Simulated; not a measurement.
**Magnetic state of CaNi5H from several starts**

Does CaNi5H prefer parallel or opposed moments?

Calculated with an electronic-structure code; PBE; plane-wave spin-polarised DFT, collinear, default PAW files, self-consistent single point.

### Step 1. Starting point

Symmetry: Cmmm, No. 65, orthorhombic system. Conventional cell: a = 4.896 Å, b = 8.920 Å, c = 3.902 Å, α = 90.00°, β = 90.00°, γ = 90.00°. Ca has 2 H at 2.45 Å nearest. Nearest to Ni lie 1 H at 1.61 Å and 4 Ni at 2.38 Å. Nearest to Ni lie 2 H at 1.95 Å and 8 Ni at 2.53 to 2.54 Å. Nearest to Ni lie 8 Ni at 2.38 to 2.54 Å. Nearest to H lie 4 Ni at 1.61 to 1.95 Å and 2 Ca at 2.45 Å. Farther neighbours are not listed.

### Step 2. Run 1 (ferro +++++)

The density is converged from the given moments; the state reached depends on that start.

All moments start parallel, the simplest order.

Input file input.yaml:

```yaml
crystal:
  lattice:
    - [2.448046, -4.459768, 0.0]
    - [2.448046, 4.459768, 0.0]
    - [0.0, 0.0, 3.901767]
  atoms:
    - { symbol: Ca, position: [0.0, 0.0, 0.0] }
    - { symbol: Ni, position: [0.680583, 0.319417, 0.0], spin: 1.0 }
    - { symbol: Ni, position: [0.319417, 0.680583, 0.0], spin: 1.0 }
    - { symbol: Ni, position: [0.5, 0.5, 0.5], spin: 1.0 }
    - { symbol: Ni, position: [0.5, 0.0, 0.5], spin: 1.0 }
    - { symbol: Ni, position: [0.0, 0.5, 0.5], spin: 1.0 }
    - { symbol: H, position: [0.5, 0.5, 0.0] }
magnetization:
  spin_polarized: true
kpoints:
  mp_grid: { grid: [8, 8, 10] }
hamiltonian:
  xc: pbe
scf:
  occupations: { method: fermi_dirac, width: 0.15 }
  lower_state_search: "off"
checkpoint:
  write: ground.run
  compress: false
  write_wavefunctions: false
  write_every: 100000
```

On the command line:

```bash
$ dft run input.yaml --threads 4 --pin off --max-ram 8192MiB --backend cpu --events-out ev --progress --plain --runs-dir out
```

Numbers of over 12 decimals in the logs are rounded to 6 here.

The log of the run:

```text
band count auto-derived: 65 (N_el = 101.0; filled up to band 51; 64 by the electrons, moments and atoms)
Engine: dft, aarch64-unknown-linux-gnu
Pseudopotentials: kind: paw
Pseudopotential: Ca, paw, valence charge 10, recommended cutoff 420 eV (normal), Ca.paw
Pseudopotential: Ni, paw, valence charge 18, recommended cutoff 420 eV (normal), Ni.paw
Pseudopotential: H, paw, valence charge 1, recommended cutoff 420 eV (normal), H.paw
Functional definition: PBE
  parameter kappa = 0.804
  parameter beta = 0.066725
  exchange = pbe_x(kappa = kappa, mu = beta*pi^2/3)
  correlation = pbe_c(beta = beta)
Crystal: 7 atoms, lattice volume = 85.197 Å³
Basis set: ecut = 420 eV, 1699 PW (Γ)
Bands: 65, of which v1, the nominal top of the filled ones, is band 51 counted from 1 (50 counted from 0)
Symmetry: 8 space group operations
Space group: Cmmm (ITA 65), of the structure as read, at distance tolerance 4.4e-5 Å
Magnetic group: BNS 65.481 (UNI 579), of the structure as read, at distance tolerance 4.4e-5 Å
k-points: 126 of 640
Non-local potential: Ca, projectors of the file, l = 0: 3, l = 1: 2, l = 2: 2
Non-local potential: Ni, projectors of the file, l = 0: 3, l = 1: 2, l = 2: 3, l = 3: 1
Non-local potential: H, projectors of the file, l = 0: 2, l = 1: 1
PAW form: soft (Blöchl's): semilocal exchange-correlation on the pseudo side does not see the compensation charge
PAW one-centre angular grid: Ca, 110 points (default); XC on 64 Gauss nodes
PAW one-centre angular grid: Ni, 590 points (default); XC on 64 Gauss nodes
PAW one-centre angular grid: H, 110 points (default); XC on 64 Gauss nodes
Initial density: superposition of atomic densities (chi_scale 0.1, normalization cell, long waves kept (reshape's long-wave potential 0.04 eV rms))
Starting moments: Σ|m| = 5 μB on 5 of 7 sites
Initial wavefunctions: pseudopotential atomic-orbital guess
Functional: x = pbe(κ = 0.804, μ = 0.219515), c = pbe(β = 0.066725)
iter 1 solved again at ethr=2.46e-3 eV; its pass at ethr=3.10e-3 eV (dr2=2.49e0 eV) is discarded
SCF iter   1: F=—  HF=-31032.479513 eV  |F-HF|=—  |Δ(HF+E_count)|=         —  Δρ=5.30e-2 (↑5.30e-2 ↓4.12e-2)  dr2=2.76e0  dr2_m=9.37e-1  M=2.874 μB ∫|m|=3.290 μB  β_m=0.30  ethr=2.46e-3  ⟨swp⟩=1.6  Hψ=89788  notcnv=0
preconditioner: auto → Kerker (q_TF=auto, 2.807 Å⁻¹)  [metal: Δε(μ)=0.002 eV  Ē_g=9.067 eV  σ=0.150 eV  W_gap=0.00  n_scr=26 (ndim 8)  ℏωp=30.9 eV  f_vac=0.000  D(μ)=7.11/eV (n_scr^D=78)]
spin=Collinear: Kerker preconditioning applied to the charge; magnetization (m = ρ↑ − ρ↓) channel mixes plain (no charge-response kernel on spin).
SCF iter   2: F=—  HF=-31032.369031 eV  |F-HF|=—  |Δ(HF+E_count)|=   1.10e-1  Δρ=5.48e-2 (↑3.14e-2 ↓5.48e-2)  dr2=2.13e0  dr2_m=8.25e-1  M=2.455 μB ∫|m|=2.885 μB  β_m=0.30  ethr=2.46e-3  ⟨swp⟩=2.2  Hψ=25264  notcnv=0
SCF iter   3: F=—  HF=-31032.378307 eV  |F-HF|=—  |Δ(HF+E_count)|=   9.28e-3  Δρ=4.25e-2 (↑2.27e-2 ↓4.25e-2)  dr2=1.38e0  dr2_m=5.67e-1  M=2.346 μB ∫|m|=2.807 μB  β_m=0.30  ethr=2.11e-3  ⟨swp⟩=2.0  Hψ=21225  notcnv=0  defer=665
SCF iter   4: F=—  HF=-31032.373876 eV  |F-HF|=—  |Δ(HF+E_count)|=   4.43e-3  Δρ=2.72e-2 (↑2.10e-2 ↓2.72e-2)  dr2=3.60e-1  dr2_m=3.59e-1  M=2.192 μB ∫|m|=2.661 μB  β_m=0.30  ethr=1.36e-3  ⟨swp⟩=2.0  Hψ=18041  notcnv=0  defer=665
SCF iter   5: F=—  HF=-31032.415528 eV  |F-HF|=—  |Δ(HF+E_count)|=   4.17e-2  Δρ=3.04e-2 (↑2.18e-2 ↓3.04e-2)  dr2=9.44e-1  dr2_m=2.97e-1  M=2.042 μB ∫|m|=2.510 μB  β_m=0.30  ethr=3.56e-4  ⟨swp⟩=2.0  Hψ=27622  notcnv=0  defer=666
SCF iter   6: F=—  HF=-31032.389656 eV  |F-HF|=—  |Δ(HF+E_count)|=   2.59e-2  Δρ=1.84e-2 (↑1.50e-2 ↓1.84e-2)  dr2=7.49e-2  dr2_m=2.05e-1  M=1.933 μB ∫|m|=2.401 μB  β_m=0.30  ethr=3.56e-4  ⟨swp⟩=2.0  Hψ=20268  notcnv=0  defer=672
SCF iter   7: F=—  HF=-31032.386001 eV  |F-HF|=—  |Δ(HF+E_count)|=   3.66e-3  Δρ=1.45e-2 (↑1.45e-2 ↓1.35e-2)  dr2=2.73e-2  dr2_m=1.43e-1  M=1.856 μB ∫|m|=2.322 μB  β_m=0.30  ethr=7.42e-5  ⟨swp⟩=2.0  Hψ=25050  notcnv=0  defer=674
SCF iter   8: F=—  HF=-31032.396790 eV  |F-HF|=—  |Δ(HF+E_count)|=   1.08e-2  Δρ=1.41e-2 (↑1.41e-2 ↓9.10e-3)  dr2=1.64e-2  dr2_m=1.03e-1  M=1.784 μB ∫|m|=2.242 μB  β_m=0.30  ethr=2.70e-5  ⟨swp⟩=1.6  Hψ=18286  notcnv=0  defer=674
SCF iter   9: F=—  HF=-31032.401880 eV  |F-HF|=—  |Δ(HF+E_count)|=   5.09e-3  Δρ=1.02e-2 (↑1.02e-2 ↓9.75e-3)  dr2=2.44e-3  dr2_m=7.71e-2  M=1.717 μB ∫|m|=2.166 μB  β_m=0.30  ethr=1.62e-5  ⟨swp⟩=2.2  Hψ=24105  notcnv=0  defer=674
[...]
spin-set hold released at iteration 12 (site moments contracting): the magnetisation degrees of freedom join the quasi-Newton model from the next iteration; the mixer history was flushed
[...]
SCF iter  26: F=—  HF=-31032.437309 eV  |F-HF|=—  |Δ(HF+E_count)|=   1.11e-7  Δρ=3.00e-5 (↑3.00e-5 ↓2.80e-5)  dr2=2.10e-6  dr2_m=4.34e-8  M=0.008 μB ∫|m|=0.010 μB  β_m=0.89  ethr=3.41e-9  ⟨swp⟩=2.0  Hψ=21581  notcnv=0  defer=702
SCF iter  27: F=—  HF=-31032.437309 eV  |F-HF|=—  |Δ(HF+E_count)|=   4.59e-8  Δρ=1.12e-5 (↑4.56e-6 ↓1.12e-5)  dr2=1.01e-7  dr2_m=2.14e-8  M=0.003 μB ∫|m|=0.004 μB  β_m=0.94  ethr=9.90e-11  ⟨swp⟩=2.0  Hψ=49523  notcnv=0
SCF iter  28: F=—  HF=-31032.437309 eV  |F-HF|=—  |Δ(HF+E_count)|=   1.41e-7  Δρ=2.81e-5 (↑2.81e-5 ↓2.28e-5)  dr2=1.66e-6  dr2_m=6.30e-9  M=0.000 μB ∫|m|=0.001 μB  β_m=0.68  ethr=9.90e-11  ⟨swp⟩=3.1  Hψ=43244  notcnv=0  recentre
iter 29 did not close the SCF: its close was put off for a magnetic moment that had not settled (scf_convergence_deferred on its scf_iter line)
SCF iter  29: F=-31032.437309 eV  HF=-31032.437309 eV  |F-HF|=3.86e-8  |Δ(HF+E_count)|=   1.20e-7  Δρ=7.35e-6 (↑1.46e-6 ↓7.35e-6)  dr2=3.76e-8  dr2_m=1.00e-8  M=0.000 μB ∫|m|=0.001 μB  β_m=0.84  ethr=9.90e-11  ⟨swp⟩=1.0  Hψ=46143  notcnv=0
iter 30 did not close the SCF: its close was put off for a magnetic moment that had not settled (scf_convergence_deferred on its scf_iter line)
SCF iter  30: F=-31032.437309 eV  HF=-31032.437309 eV  |F-HF|=7.76e-8  |Δ(HF+E_count)|=   6.25e-9  Δρ=6.77e-6 (↑6.77e-6 ↓5.28e-6)  dr2=7.94e-8  dr2_m=2.82e-9  M=-0.000 μB ∫|m|=0.000 μB  β_m=0.77  ethr=3.72e-11  ⟨swp⟩=1.1  Hψ=38747  notcnv=0
iter 31 did not close the SCF: its close was put off for a magnetic moment that had not settled (scf_convergence_deferred on its scf_iter line)
SCF iter  31: F=-31032.437309 eV  HF=-31032.437309 eV  |F-HF|=8.76e-9  |Δ(HF+E_count)|=   5.51e-9  Δρ=2.49e-6 (↑1.49e-6 ↓2.49e-6)  dr2=9.44e-9  dr2_m=3.07e-10  M=-0.000 μB ∫|m|=0.000 μB  β_m=0.89  ethr=3.72e-11  ⟨swp⟩=1.1  Hψ=37815  notcnv=0
SCF iter  32: F=-31032.437309 eV  HF=-31032.437309 eV  |F-HF|=2.51e-9  |Δ(HF+E_count)|=  4.66e-10  Δρ=1.08e-6 (↑1.08e-6 ↓8.92e-7)  dr2=2.49e-9  dr2_m=2.85e-11  M=0.000 μB ∫|m|=0.000 μB  ethr=9.35e-12  ⟨swp⟩=1.1  Hψ=33946  notcnv=0
WARN: the starting moments were not kept: the SCF closed with an absolute magnetisation of 9.6e-6 μB, where they sum to 5 μB in size (5 sites). That is at most 0.1 of that sum. Measured as dr2_m measures the in/out step, that magnetisation stands 5.7e-11 eV from none, at or under the dr2_threshold of 1.0e-7 eV: it is no larger than a step whose dr2_m would equal this threshold. The system may hold no moment; this SCF [...]
SCF 1 converged in 32 iterations: F = -31032.437309 eV  dr2 = 2.49e-9
  greatest PAW one-centre occupation: 1.001 electrons in one spin orbital (limit 2), on the Ni atom at site 2 (counted from 0), in its partial waves of l = 1
SCF converged after 32 iterations
Magnetization: 0.0000 μB (50.5000 up, 50.5000 down)
Absolute magnetization: 0.0000 μB (∫|ρ↑−ρ↓|, with the PAW one-centre terms)
Spin contamination: 0.0000 ħ² per cell (⟨S²⟩ above its minimum at these occupations)
Per-site moments (μB) at R_I (Å): [(1.783827682151224e-8, 1.009819), (2.2915065886600633e-6, 0.664421), (2.2915065885892874e-6, 0.664421), (-2.462817984661551e-6, 0.80473944375), (5.03883025355235e-7, 0.983754), (5.038830253527728e-7, 0.983754), (-6.418662511706535e-8, 0.664421)]
Free energy (F): -31032.437309 eV
Harris-Foulkes:  -31032.437309 eV  (|F-HF|=2.51e-9)
Internal energy: -31031.853125 eV  (E = F + TS)
E sigma→0 (E₀):  -31032.145217 eV
Entropy (-TS):   -0.584184 eV (-83.455 meV/atom)
Fermi energy:    13.980384 eV
--- Per-component energies (eV) ---
  E_band       = -1836.888254
  E_kinetic    = 1709.799290
  E_local      = -21948.084511  (includes V_loc(G=0)·N_el)
  E_nonlocal   = 3248.438481
  E_hartree    = 9293.175648
  E_xc         = -570.784028
  E_vxc        = -730.257830  (∫ρ·V_xc dr)
  E_paw        = -9013.528360  (= ΣΔE_a)
  E_vpaw       = -2703.133173  (= ΣTr[D̂ρ^β])
  E_aug_tail   = 0.001523  (compensation charges beyond the density's cutoff)
  E_ewald      = -13750.871168
  E_smearing   = -0.584184  (= −TS)
  E_closure    = -0.000000  (closes the sum)
  Σ components = -31032.437309   (vs F -31032.437309, Δ=0.00e0)
```

The job ended after 50 s (4 threads of Arm Neoverse V2, shared host; peak memory 1.1 GiB; 3.2 min of CPU time).

The column dr2 measures how far the density is from self-consistency, as an energy; F and HF (Harris–Foulkes) agree once it is small.

The site moment vanishes on all atoms.

The run ends non-magnetic by the rule used here (no moment over 0.15 μB; the largest is 0.000).

### Step 3. Run 2 (ferri +++−−)

Opposed moments come next; the k mesh has the same density, so that energies compare.

input.yaml, the sections that differ from step 2:

```yaml
crystal:
  lattice:
    - [2.448046, -4.459768, 0.0]
    - [2.448046, 4.459768, 0.0]
    - [0.0, 0.0, 3.901767]
  atoms:
    - { symbol: Ca, position: [0.0, 0.0, 0.0] }
    - { symbol: Ni, position: [0.680583, 0.319417, 0.0], spin: 1.0 }
    - { symbol: Ni, position: [0.319417, 0.680583, 0.0], spin: 1.0 }
    - { symbol: Ni, position: [0.5, 0.5, 0.5], spin: 1.0 }
    - { symbol: Ni, position: [0.5, 0.0, 0.5], spin: -1.0 }
    - { symbol: Ni, position: [0.0, 0.5, 0.5], spin: -1.0 }
    - { symbol: H, position: [0.5, 0.5, 0.0] }
output:
  write_density: true
  write_potential: true
  elf: true
  volumetric_format: npy
# magnetization, kpoints, hamiltonian, scf, checkpoint: as in step 2
```

The log of the run:

```text
[...]
Crystal: 7 atoms, lattice volume = 85.197 Å³
Basis set: ecut = 420 eV, 1699 PW (Γ)
Bands: 65, of which v1, the nominal top of the filled ones, is band 51 counted from 1 (50 counted from 0)
[... 1 set-up line as in the run before ...]
[...]
k-points: 126 of 640
[...]
Starting moments: Σ|m| = 5 μB on 5 of 7 sites
[...]
SCF iter  31: F=-31032.437309 eV  HF=-31032.437309 eV  |F-HF|=9.44e-9  |Δ(HF+E_count)|=  3.35e-10  Δρ=1.93e-6 (↑1.71e-6 ↓1.93e-6)  dr2=9.46e-9  dr2_m=2.24e-11  M=-0.000 μB ∫|m|=0.000 μB  ethr=2.07e-11  ⟨swp⟩=1.2  Hψ=33140  notcnv=0
[...]
SCF 1 converged in 31 iterations: F = -31032.437309 eV  dr2 = 9.46e-9
[...]
SCF converged after 31 iterations
Magnetization: -0.0001 μB (50.5000 up, 50.5000 down)
Absolute magnetization: 0.0001 μB (∫|ρ↑−ρ↓|, with the PAW one-centre terms)
[...]
Per-site moments (μB) at R_I (Å): [(6.852046627776703e-7, 1.009819), (-9.905490021689727e-6, 0.664421), (-9.905490021498079e-6, 0.664421), (-1.8973992755311727e-5, 0.80473944375), (-1.978679824011136e-5, 0.983754), (-1.9786798239519728e-5, 0.983754), (9.137228442638536e-8, 0.664421)]
Free energy (F): -31032.437309 eV
[...]
Internal energy: -31031.853124 eV  (E = F + TS)
E sigma→0 (E₀):  -31032.145217 eV
Entropy (-TS):   -0.584185 eV (-83.455 meV/atom)
Fermi energy:    13.980390 eV
[...]
--- Band table (eV; the first three rows and the last of 252) ---
  k-point 0 ↑: bands = [... 47 lower, 13.9631, 14.1057, 14.2418, 14.5288, 15.0655, 15.6010, 15.9519, 16.2279, ... 10 higher]
  k-point 1 ↑: bands = [... 47 lower, 13.7598, 14.1057, 14.1320, 14.6366, 14.7928, 15.1652, 15.9025, 16.2132, ... 10 higher]
  k-point 2 ↑: bands = [... 47 lower, 13.4548, 13.8037, 13.8414, 14.1059, 14.7726, 14.9064, 15.7506, 16.1534, ... 10 higher]
  k-point 125 ↓: bands = [... 47 lower, 13.4786, 13.5339, 13.6508, 13.8165, 14.1696, 14.1909, 16.1259, 16.4651, ... 10 higher]
```

Wall time 52 s (4 threads); peak memory 1.1 GiB; 3.3 min of CPU time.

The site moment vanishes on all atoms.

The run ends non-magnetic by the rule used here (no moment over 0.15 μB; the largest is 0.000).

Valence density in the ab plane of the conventional cell at fractional z = 0.000, with atoms of Ca and Ni and H within 0.2 Å of it. It is the smooth field of the valence electrons, not physical close to the nuclei.

Values in e/Å³, 24 rows by 14 columns, each cell a mean:
```
 6  3  1  0  0  0  1  1  0  0  0  0  2  5
 2  1  0  0  0  0  1  1  0  0  0  0  1  2
 0  0  0  0  0  1  4  5  2  0  0  0  0  0
 0  0  0  0  0  3 21 32  9  1  0  0  0  0
 0  0  0  0  1  4 26 40 11  1  0  0  0  0
 2  1  0  0  0  1  6  8  3  1  0  0  1  2
20  6  1  0  0  0  1  1  0  0  0  0  2 14
47 13  1  0  0  0  0  0  0  0  0  1  4 30
16  5  1  0  0  0  0  0  0  0  0  0  2 11
 2  1  0  0  0  0  1  1  1  0  0  0  1  1
 1  0  0  0  0  1  3  4  2  1  0  0  0  1
 1  1  0  0  1  3  6  6  4  1  0  0  0  1
 1  0  0  0  0  2  5  6  3  1  0  0  0  1
 1  0  0  0  0  1  2  2  1  0  0  0  0  1
 5  2  0  0  0  0  0  0  0  0  0  0  1  4
32  9  1  0  0  0  0  0  0  0  0  0  3 21
40 11  1  0  0  0  0  0  0  0  0  1  4 26
 8  3  1  0  0  1  2  2  1  0  0  0  1  6
 1  0  0  0  0  2 14 20  6  1  0  0  0  1
 0  0  0  0  1  4 30 47 13  1  0  0  0  0
 0  0  0  0  0  2 11 16  5  1  0  0  0  0
 1  1  0  0  0  1  1  2  1  0  0  0  0  1
 4  2  1  0  0  0  1  1  0  0  0  0  1  3
 6  4  1  0  0  0  1  1  1  0  0  1  3  6
```
Columns run along a (4.9 Å), rows up along b (8.9 Å), edges of the conventional cell, whose origin can differ from the input's. Atoms in or near the plane, at fractional coordinates: Ca at (0.00, 0.00), Ca at (0.50, 0.50), Ni at (0.00, 0.32), Ni at (0.50, 0.82), Ni at (0.00, 0.68), Ni at (0.50, 0.18), H at (0.00, 0.50), H at (0.50, 0.00).

ELF in the ab plane of the conventional cell at fractional z = 0.000, with atoms of Ca and Ni and H within 0.2 Å of it. It is the smooth field of the valence electrons, not physical close to the nuclei.

Ten even steps from '_' (0.09) to '@' (0.95), each cell a mean:
```
%%%%++__..++%%%%##--__::%%%%
%%**::__..::::--::..____++##
::..____....::::......____::
____......::==++--......____
__........::==++--....::....
............::--::..........
==::......................--
**--....::..____........::++
--::....____________......--
......____::++++--____......
++==::__..**%%%%%%==__..--++
@@%%--__--%%%%%%%%**__..**@@
%%##--__::%%%%%%%%++__..++%%
--::..____++##%%**::__..::::
::......____::::..____....::
++--......________......::==
++--....::....__........::==
--::......................::
............--==::..........
__........::++**--....::..__
______......----::....______
++--____............____::++
%%%%==__..--++++==::__..**%%
%%%%**__..**@@@@%%--__--%%%%
```
Columns run along a (4.9 Å), rows up along b (8.9 Å), edges of the conventional cell, whose origin can differ from the input's. Atoms in or near the plane, at fractional coordinates: Ca at (0.00, 0.00), Ca at (0.50, 0.50), Ni at (0.00, 0.32), Ni at (0.50, 0.82), Ni at (0.00, 0.68), Ni at (0.50, 0.18), H at (0.00, 0.50), H at (0.50, 0.00).

### Step 4. Outcome

```json
{
  "lowest state found": "non-magnetic",
  "starts that kept a moment": "0 of 2"
}
```

None of the 2 starts keeps a moment, so these runs find no magnetism at this level; orders in larger cells may still exist. The runs' energies spread over under 0.001 meV an atom.

**Limits.** Only free energies at a smearing of 0.15 eV are compared; with states at the Fermi level the differences shift at zero width. Only 1 distinct collinear end states were compared; further patterns, canted and longer-period orders are not in the ranking. The cell is a computed entry of a database, at its computed volume; whether it is the phase that this substance takes at low temperature was not checked, so the results belong to this structure alone. The program's own search for lower states was off in the run that this rests on.

[Logs and program files are shortened in this print: banners, set-up blocks, solver, clock and traceback lines can be left out without a mark of their own.]

[Logs are printed without paths, hosts, clocks, repeated set-up lines and the standing remarks that a program may print on its own settings, such as how far it seeks lower states.]

[Hosts, paths, dates, database ids (printed as entryN), source tags and the programs' standing remarks are cut or masked in the printed files.]

[Where a cell is said to come from a database of computed structures, the database is the Materials Project.]
